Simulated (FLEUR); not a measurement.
**CrAgS2: which magnetic order is lowest**

Wanted: the moments of CrAgS2 and the energy of each order that was tried.

Method: PBE with U = 3.5 eV on Cr d; all-electron FLAPW, Dirac cores, scalar-relativistic bands, in FLEUR MaX-R8.1.

This is a report of a sequence of runs, with most program output left out.

The database entry behind the starting cell differs from later determinations by our own check (c about 0.3 % short), so it need not match the best structure at ambient conditions.

**1. Set-up**

It takes space group R3m (No. 160, trigonal). The conventional cell has a = 3.497 Å, b = 3.497 Å, c = 20.481 Å, α = 90.00°, β = 90.00°, γ = 120.00°. Cr has 6 S at 2.39 to 2.45 Å nearest. Nearest to Ag lie 4 S at 2.36 to 2.71 Å. Nearest to S lie 1 Ag at 2.36 Å and 3 Cr at 2.39 Å. S has 3 Cr at 2.45 Å and 3 Ag at 2.71 Å nearest. Farther neighbours and most contacts between anions are not listed.

**2. Run 1 (ferro +)**

The parallel start comes first: it shows whether parallel moments hold. A Hubbard U acts on the open shell, since semilocal functionals spread its electrons too much.

inpgen writes inp.xml from crystal.txt; cutoffs, mixing, functional, smearing and local orbitals are then set in the file. The k list default-1 (kpts.xml, not shown) is a Γ-centred 8×8×8 mesh; where the ranks do not divide the number of points, some are split in two of half the weight.

Input file inp.xml:

```
<?xml version="1.0" encoding="UTF-8" standalone="no"?>
<fleurInput fleurInputVersion="0.39">
   <comment>
      CrAgS2
   </comment>
   <calculationSetup>
      <cutoffs Kmax="4.36" Gmax="13.1" GmaxXC="13.1" numbands="0"/>
      <scfLoop itmax="120" minDistance="0.0001" maxIterBroyd="15" imix="Anderson" alpha="0.05" precondParam="0.0" spinf="2.0" sdNocoIR="T"/>
      <coreElectrons ctail="T" frcor="F" kcrel="0" coretail_lmax="0"/>
      <xcFunctional name="pbe" relativisticCorrections="F"/>
      <magnetism jspins="2"/>
      <soc l_soc="F" theta="0.0" phi="0.0" spav="F"/>
      <expertModes spex="0" secvar="F"/>
      <geometryOptimization l_f="F" forcealpha="1.0" forcemix="BFGS" epsdisp="0.00001" epsforce="0.00001"/>
      <ldaU l_linMix="F" mixParam="0.05" spinf="1.0"/>
   </calculationSetup>
   <cell>
      <bzIntegration valenceElectrons="43.0" mode="hist" fermiSmearingEnergy="0.00183747">
         <kPointListSelection listName="default-1"/>
         <xi:include xmlns:xi="http://www.w3.org/2001/XInclude" href="kpts.xml"> </xi:include>
      </bzIntegration>
      <xi:include xmlns:xi="http://www.w3.org/2001/XInclude" href="sym.xml"> </xi:include>
      <bulkLattice scale="1.0">
         <bravaisMatrix>
            <row-1>    3.3045640740880198     1.9078909576877021    12.9011602526441997</row-1>
            <row-2>   -3.3045640740880198     1.9078909576877021    12.9011602526441997</row-2>
            <row-3>    0.0000000000000000    -3.8157819155076851    12.9011602526253011</row-3>
         </bravaisMatrix>
      </bulkLattice>
   </cell>
   <atomSpecies>
      <species name="Chromium (3.001" element="Cr" atomicNumber="24">
         <mtSphere radius="2.68" gridPoints="885" logIncrement="0.014"/>
         <atomicCutoffs lmax="10" lnonsphr="8"/>
         <electronConfig flipSpins="F">
            <coreConfig>(1s1/2) (2s1/2) (2p1/2) (2p3/2)</coreConfig>
            <valenceConfig>(3s1/2) (3p1/2) (3p3/2) (4s1/2) (3d3/2) (3d5/2)</valenceConfig>
            <stateOccupation state="(4s1/2)" spinUp="0.5" spinDown="0.5"/>
            <stateOccupation state="(3d3/2)" spinUp="1.0005" spinDown="0.9995"/>
            <stateOccupation state="(3d5/2)" spinUp="3.0" spinDown="0.0"/>
         </electronConfig>
         <energyParameters s="4" p="4" d="3" f="4"/>
         <ldaU l="2" U="3.5" J="0.0" l_amf="F"/>
         <lo type="SCLO" l="0" n="3" eDeriv="0"/>
         <lo type="SCLO" l="1" n="3" eDeriv="0"/>
      </species>
      <species name="Silver (Ag)" element="Ag" atomicNumber="47">
         <mtSphere radius="2.63" gridPoints="869" logIncrement="0.015"/>
         <atomicCutoffs lmax="10" lnonsphr="8"/>
         <electronConfig flipSpins="F">
            <coreConfig>(1s1/2) (2s1/2) (2p1/2) (2p3/2) (3s1/2) (3p1/2) (3p3/2) (4s1/2) (3d3/2) (3d5/2)</coreConfig>
            <valenceConfig>(4p1/2) (4p3/2) (5s1/2) (4d3/2) (4d5/2)</valenceConfig>
            <stateOccupation state="(5s1/2)" spinUp="0.500000" spinDown="0.500000"/>
         </electronConfig>
         <energyParameters s="5" p="5" d="4" f="4"/>
         <lo type="SCLO" l="1" n="4" eDeriv="0"/>
      </species>
      <species name="Sulfur (S)" element="S" atomicNumber="16">
         <mtSphere radius="1.72" gridPoints="569" logIncrement="0.02"/>
         <atomicCutoffs lmax="6" lnonsphr="4"/>
         <electronConfig flipSpins="F">
            <coreConfig>(1s1/2) (2s1/2) (2p1/2) (2p3/2)</coreConfig>
            <valenceConfig>(3s1/2) (3p1/2) (3p3/2)</valenceConfig>
            <stateOccupation state="(3p1/2)" spinUp="0.666667" spinDown="0.666667"/>
            <stateOccupation state="(3p3/2)" spinUp="1.333333" spinDown="1.333333"/>
         </electronConfig>
         <energyParameters s="3" p="3" d="3" f="4"/>
      </species>
   </atomSpecies>
   <atomGroups>
      <atomGroup species="Chromium (3.001">
         <relPos label="                   1">.0000000000 .0000000000 .0000000000</relPos>
         <force calculate="T" relaxXYZ="TTT"/>
      </atomGroup>
      <atomGroup species="Silver (Ag)">
         <relPos label="                   2">.1560000000 .1560000000 .1560000000</relPos>
         <force calculate="T" relaxXYZ="TTT"/>
      </atomGroup>
      <atomGroup species="Sulfur (S)">
         <relPos label="                   3">.2713000000 .2713000000 .2713000000</relPos>
         <force calculate="T" relaxXYZ="TTT"/>
      </atomGroup>
      <atomGroup species="Sulfur (S)">
         <relPos label="                   4">-.2659000000 -.2659000000 -.2659000000</relPos>
         <force calculate="T" relaxXYZ="TTT"/>
      </atomGroup>
   </atomGroups>
   <output dos="F" band="F" slice="F">
      <bandDOS minEnergy="-.5*Htr" maxEnergy="0.5*Htr" sigma="0.015" storeEVData="T"/>
      <plotting iplot="0" polar="F">
         <plot TwoD="T" vec1="  1.0  0.0  0.0" vec2="  0.0  1.0  0.0" vec3="  0.0  0.0  1.0" zero="  0.0  0.0  0.0" file="plot"/>
      </plotting>
      <moessbauerParams electricFieldGradient="F" isomerShift="F" coreHyperfine="F" valenceHyperfine="F"/>
   </output>
</fleurInput>
```

Input file crystal.txt:

```
CrAgS2
&input film=F cartesian=F /
1.74870000000  1.00961241571  6.82700000000
-1.74870000000  1.00961241571  6.82700000000
0.00000000000  -2.01922483149  6.82699999999
1.8897261246
1.0 1.0 1.0

4
24 0.00000000000  0.00000000000  0.00000000000 : 3.001
47 0.15600000000  0.15600000000  0.15600000000
16 0.27130000000  0.27130000000  0.27130000000
16 0.73410000000  0.73410000000  0.73410000000

&kpt div1=8 div2=8 div3=8 gamma=T /
```

Started as:

```console
> OMP_NUM_THREADS=1 inpgen -f crystal.txt > inpgen.log  # inp.xml is then edited as shown
> OMP_NUM_THREADS=1 mpirun -n 4 fleur_MPI > fleur.log
```

The job ended after 8.3 min (4 MPI ranks of Arm Neoverse V1, shared host; peak memory 0.51 GiB; 33 min of CPU time).

Spin moment in the muffin-tin sphere by atom:

```
atom  spin moment in the muffin-tin sphere (μB)
 Cr1                                       3.21
 Ag2                                      -0.01
  S3                                      -0.10
  S4                                      -0.07
```

Numbers from this step:

```yaml
free_energy: -195012.6334 eV
program_s_band_gap_on_this_mesh_in_a_metal_only_a_level_spacing: 0.8000 eV
magnetization: 3 μB
final_state: ferromagnetic, with opposed induced moments
```

After 29 cycles the largest moment stands at 3.21 μB.

**3. Order 2, typed as antiferro q=(0,0,1/2) +-**

Another pattern of signs weighs the neighbour shells otherwise.

The cell is doubled to 8 atoms to hold this order. The mesh is halved along the doubled vector, so that both cells sample the same points. The k list default-1 (kpts.xml, not shown) is a Γ-centred 8×8×4 mesh.

Edit inp.xml of step 2 so:

```diff
@@ -17,3 +17,3 @@
    <cell>
-      <bzIntegration valenceElectrons="43.0" mode="hist" fermiSmearingEnergy="0.00183747">
+      <bzIntegration valenceElectrons="86.0" mode="hist" fermiSmearingEnergy="0.00183747">
          <kPointListSelection listName="default-1"/>
@@ -24,5 +24,5 @@
          <bravaisMatrix>
-            <row-1>    3.3045640740880198     1.9078909576877021    12.9011602526441997</row-1>
-            <row-2>   -3.3045640740880198     1.9078909576877021    12.9011602526441997</row-2>
-            <row-3>    0.0000000000000000    -3.8157819155076851    12.9011602526253011</row-3>
+            <row-1>    3.3045640740880198     1.9078909576688050    12.9011602526441997</row-1>
+            <row-2>   -3.3045640740880198     1.9078909576688050    12.9011602526441997</row-2>
+            <row-3>    0.0000000000000000    -7.6315638310531648    25.8023205052883995</row-3>
          </bravaisMatrix>
@@ -40,2 +40,17 @@
             <stateOccupation state="(3d5/2)" spinUp="3.0" spinDown="0.0"/>
+         </electronConfig>
+         <energyParameters s="4" p="4" d="3" f="4"/>
+         <ldaU l="2" U="3.5" J="0.0" l_amf="F"/>
+         <lo type="SCLO" l="0" n="3" eDeriv="0"/>
+         <lo type="SCLO" l="1" n="3" eDeriv="0"/>
+      </species>
+      <species name="Chromium (-3.001" element="Cr" atomicNumber="24">
+         <mtSphere radius="2.68" gridPoints="885" logIncrement="0.014"/>
+         <atomicCutoffs lmax="10" lnonsphr="8"/>
+         <electronConfig flipSpins="F">
+            <coreConfig>(1s1/2) (2s1/2) (2p1/2) (2p3/2)</coreConfig>
+            <valenceConfig>(3s1/2) (3p1/2) (3p3/2) (4s1/2) (3d3/2) (3d5/2)</valenceConfig>
+            <stateOccupation state="(4s1/2)" spinUp="0.5" spinDown="0.5"/>
+            <stateOccupation state="(3d3/2)" spinUp="0.9995" spinDown="1.0005"/>
+            <stateOccupation state="(3d5/2)" spinUp="0.0" spinDown="3.0"/>
          </electronConfig>
@@ -74,4 +89,12 @@
       </atomGroup>
+      <atomGroup species="Chromium (-3.001">
+         <relPos label="                   2">.0000000000 .0000000000 1.000/2.000</relPos>
+         <force calculate="T" relaxXYZ="TTT"/>
+      </atomGroup>
       <atomGroup species="Silver (Ag)">
-         <relPos label="                   2">.1560000000 .1560000000 .1560000000</relPos>
+         <relPos label="                   3">.1560000000 .1560000000 .0780000000</relPos>
+         <force calculate="T" relaxXYZ="TTT"/>
+      </atomGroup>
+      <atomGroup species="Silver (Ag)">
+         <relPos label="                   4">.1560000000 .1560000000 -.4220000000</relPos>
          <force calculate="T" relaxXYZ="TTT"/>
@@ -79,3 +102,3 @@
       <atomGroup species="Sulfur (S)">
-         <relPos label="                   3">.2713000000 .2713000000 .2713000000</relPos>
+         <relPos label="                   5">.2713000000 .2713000000 .1356500000</relPos>
          <force calculate="T" relaxXYZ="TTT"/>
@@ -83,3 +106,11 @@
       <atomGroup species="Sulfur (S)">
-         <relPos label="                   4">-.2659000000 -.2659000000 -.2659000000</relPos>
+         <relPos label="                   6">.2713000000 .2713000000 -.3643500000</relPos>
+         <force calculate="T" relaxXYZ="TTT"/>
+      </atomGroup>
+      <atomGroup species="Sulfur (S)">
+         <relPos label="                   7">-.2659000000 -.2659000000 .3670500000</relPos>
+         <force calculate="T" relaxXYZ="TTT"/>
+      </atomGroup>
+      <atomGroup species="Sulfur (S)">
+         <relPos label="                   8">-.2659000000 -.2659000000 -.1329500000</relPos>
          <force calculate="T" relaxXYZ="TTT"/>
```

Input file crystal.txt:

```
CrAgS2
&input film=F cartesian=F /
1.74870000000  1.00961241570  6.82700000000
-1.74870000000  1.00961241570  6.82700000000
0.00000000000  -4.03844966300  13.65400000000
1.8897261246
1.0 1.0 1.0

8
24 0.00000000000  0.00000000000  0.00000000000 : 3.001
24 0.00000000000  0.00000000000  0.50000000000 : -3.001
47 0.15600000000  0.15600000000  0.07800000000
47 0.15600000000  0.15600000000  0.57800000000
16 0.27130000000  0.27130000000  0.13565000000
16 0.27130000000  0.27130000000  0.63565000000
16 0.73410000000  0.73410000000  0.36705000000
16 0.73410000000  0.73410000000  0.86705000000

&kpt div1=8 div2=8 div3=4 gamma=T /
```

Elapsed: 60 min, on 4 MPI ranks; peak memory 1.5 GiB.

Spin moment in the muffin-tin sphere by atom:

```
atom  spin moment in the muffin-tin sphere (μB)
 Cr1                                       3.13
 Cr2                                      -3.13
 Ag3                                       0.00
 Ag4                                       0.00
  S5                                      -0.03
  S6                                       0.03
  S7                                       0.02
  S8                                      -0.02
```

This step gave:

| Property | Result |
| --- | --- |
| free energy | -390025.2068 eV |
| program's band gap on this mesh (in a metal only a level spacing) | 1.036 eV |
| magnetization | 0 μB |
| final state | antiferromagnetic |

It lies 30.0 meV a seeded atom over the first start, and its largest moment is 3.13 μB against 3.21 μB.

**4. Start 3: no spin polarisation**

A spinless run shows what the cell costs with no moments; under a U that can hold a penalty on part-filled orbitals beside the lost exchange.

The k list default-1 (kpts.xml, not shown) is a Γ-centred 8×8×8 mesh.

Input file inp.xml:

```
<?xml version="1.0" encoding="UTF-8" standalone="no"?>
<fleurInput fleurInputVersion="0.39">
   <comment>
      CrAgS2
   </comment>
   <calculationSetup>
      <cutoffs Kmax="4.36" Gmax="13.1" GmaxXC="13.1" numbands="0"/>
      <scfLoop itmax="120" minDistance="0.0001" maxIterBroyd="15" imix="Anderson" alpha="0.05" precondParam="0.0" spinf="2.0" sdNocoIR="T"/>
      <coreElectrons ctail="T" frcor="F" kcrel="0" coretail_lmax="0"/>
      <xcFunctional name="pbe" relativisticCorrections="F"/>
      <magnetism jspins="1"/>
      <soc l_soc="F" theta="0.0" phi="0.0" spav="F"/>
      <expertModes spex="0" secvar="F"/>
      <geometryOptimization l_f="F" forcealpha="1.0" forcemix="BFGS" epsdisp="0.00001" epsforce="0.00001"/>
      <ldaU l_linMix="F" mixParam="0.05" spinf="1.0"/>
   </calculationSetup>
   <cell>
      <bzIntegration valenceElectrons="43.0" mode="hist" fermiSmearingEnergy="0.00183747">
         <kPointListSelection listName="default-1"/>
         <xi:include xmlns:xi="http://www.w3.org/2001/XInclude" href="kpts.xml"> </xi:include>
      </bzIntegration>
      <xi:include xmlns:xi="http://www.w3.org/2001/XInclude" href="sym.xml"> </xi:include>
      <bulkLattice scale="1.0">
         <bravaisMatrix>
            <row-1>    3.3045640740880198     1.9078909576877021    12.9011602526441997</row-1>
            <row-2>   -3.3045640740880198     1.9078909576877021    12.9011602526441997</row-2>
            <row-3>    0.0000000000000000    -3.8157819155076851    12.9011602526253011</row-3>
         </bravaisMatrix>
      </bulkLattice>
   </cell>
   <atomSpecies>
      <species name="Chromium (Cr)" element="Cr" atomicNumber="24">
         <mtSphere radius="2.68" gridPoints="885" logIncrement="0.014"/>
         <atomicCutoffs lmax="10" lnonsphr="8"/>
         <electronConfig flipSpins="F">
            <coreConfig>(1s1/2) (2s1/2) (2p1/2) (2p3/2)</coreConfig>
            <valenceConfig>(3s1/2) (3p1/2) (3p3/2) (4s1/2) (3d3/2) (3d5/2)</valenceConfig>
            <stateOccupation state="(4s1/2)" spinUp="0.500000" spinDown="0.500000"/>
            <stateOccupation state="(3d3/2)" spinUp="1.000000" spinDown="1.000000"/>
            <stateOccupation state="(3d5/2)" spinUp="1.500000" spinDown="1.500000"/>
         </electronConfig>
         <energyParameters s="4" p="4" d="3" f="4"/>
         <ldaU l="2" U="3.5" J="0.0" l_amf="F"/>
         <lo type="SCLO" l="0" n="3" eDeriv="0"/>
         <lo type="SCLO" l="1" n="3" eDeriv="0"/>
      </species>
      <species name="Silver (Ag)" element="Ag" atomicNumber="47">
         <mtSphere radius="2.63" gridPoints="869" logIncrement="0.015"/>
         <atomicCutoffs lmax="10" lnonsphr="8"/>
         <electronConfig flipSpins="F">
            <coreConfig>(1s1/2) (2s1/2) (2p1/2) (2p3/2) (3s1/2) (3p1/2) (3p3/2) (4s1/2) (3d3/2) (3d5/2)</coreConfig>
            <valenceConfig>(4p1/2) (4p3/2) (5s1/2) (4d3/2) (4d5/2)</valenceConfig>
            <stateOccupation state="(5s1/2)" spinUp="0.500000" spinDown="0.500000"/>
         </electronConfig>
         <energyParameters s="5" p="5" d="4" f="4"/>
         <lo type="SCLO" l="1" n="4" eDeriv="0"/>
      </species>
      <species name="Sulfur (S)" element="S" atomicNumber="16">
         <mtSphere radius="1.72" gridPoints="569" logIncrement="0.02"/>
         <atomicCutoffs lmax="6" lnonsphr="4"/>
         <electronConfig flipSpins="F">
            <coreConfig>(1s1/2) (2s1/2) (2p1/2) (2p3/2)</coreConfig>
            <valenceConfig>(3s1/2) (3p1/2) (3p3/2)</valenceConfig>
            <stateOccupation state="(3p1/2)" spinUp="0.666667" spinDown="0.666667"/>
            <stateOccupation state="(3p3/2)" spinUp="1.333333" spinDown="1.333333"/>
         </electronConfig>
         <energyParameters s="3" p="3" d="3" f="4"/>
      </species>
   </atomSpecies>
   <atomGroups>
      <atomGroup species="Chromium (Cr)">
         <relPos label="                   1">.0000000000 .0000000000 .0000000000</relPos>
         <force calculate="T" relaxXYZ="TTT"/>
      </atomGroup>
      <atomGroup species="Silver (Ag)">
         <relPos label="                   2">.1560000000 .1560000000 .1560000000</relPos>
         <force calculate="T" relaxXYZ="TTT"/>
      </atomGroup>
      <atomGroup species="Sulfur (S)">
         <relPos label="                   3">.2713000000 .2713000000 .2713000000</relPos>
         <force calculate="T" relaxXYZ="TTT"/>
      </atomGroup>
      <atomGroup species="Sulfur (S)">
         <relPos label="                   4">-.2659000000 -.2659000000 -.2659000000</relPos>
         <force calculate="T" relaxXYZ="TTT"/>
      </atomGroup>
   </atomGroups>
   <output dos="F" band="F" slice="F">
      <bandDOS minEnergy="-.5*Htr" maxEnergy="0.5*Htr" sigma="0.015" storeEVData="T"/>
      <plotting iplot="0" polar="F">
         <plot TwoD="T" vec1="  1.0  0.0  0.0" vec2="  0.0  1.0  0.0" vec3="  0.0  0.0  1.0" zero="  0.0  0.0  0.0" file="plot"/>
      </plotting>
      <moessbauerParams electricFieldGradient="F" isomerShift="F" coreHyperfine="F" valenceHyperfine="F"/>
   </output>
</fleurInput>
```

Input file crystal.txt:

```
CrAgS2
&input film=F cartesian=F /
1.74870000000  1.00961241571  6.82700000000
-1.74870000000  1.00961241571  6.82700000000
0.00000000000  -2.01922483149  6.82699999999
1.8897261246
1.0 1.0 1.0

4
24 0.00000000000  0.00000000000  0.00000000000
47 0.15600000000  0.15600000000  0.15600000000
16 0.27130000000  0.27130000000  0.27130000000
16 0.73410000000  0.73410000000  0.73410000000

&kpt div1=8 div2=8 div3=8 gamma=T /
```

The job ended after 5.9 min (4 MPI ranks; peak memory 0.4 GiB; 24 min of CPU time).

This step gave:

```
free energy                                                       : -195009.7795 eV
program's band gap on this mesh (in a metal only a level spacing) : 0.003133 eV
final state                                                       : non-magnetic (no spin polarisation)
```

It lies 2854 meV a seeded atom over the first start.

**5. Ranking**

Free energies are divided by the number of seeded atoms, so that cells of unlike size compare. Wavevectors q in the names are fractions of the primitive cell's reciprocal vectors.

Orders:

```
                   start                                  final state  typed order kept  energy over the lowest (meV a seeded atom)  largest sphere moment (μB)  net moment (μB a primitive cell)  mesh matched  CPU time (s)
                 ferro +  ferromagnetic, with opposed induced moments               yes                                           0                       3.208                                 3           yes          2001
antiferro q=(0,0,1/2) +-                            antiferromagnetic               yes                                       29.97                       3.132                                 0           yes         14369
    no spin polarisation                                 non-magnetic                 -                                        2854                           0                                 0           yes          1416
```

**6. What came out**

| Item | Value |
| --- | --- |
| lowest state found | ferromagnetic (typed ferro +) |
| largest site spin moment | 3.21 μB |
| next finished state | antiferromagnetic, 30.0 meV a seeded atom higher |
| spinless run over the lowest (under a U no clean measure of the moments) | 2854 meV a seeded atom |

In words: The lowest state found is ferromagnetic, reached from the start ferro +, with moments up to 3.21 μB. The next finished state costs 30 meV a seeded atom. Under a U a spinless run can be left with part-filled orbitals, which the U penalises, or fall into a low-spin state, so its energy is no clean measure of what the moments gain. Only 3 starts were tried; other patterns of signs, canted and longer-period orders were not.

[Logs and program files are shortened in this print: banners, set-up blocks, solver, clock and traceback lines can be left out without a mark of their own.]

[Logs are printed without paths, hosts, clocks, repeated set-up lines and the standing remarks that a program may print on its own settings, such as how far it seeks lower states.]

[Hosts, paths, dates, database ids (printed as entryN), source tags and the programs' standing remarks are cut or masked in the printed files.]

[Where a cell is said to come from a database of computed structures, the database is the Materials Project.]
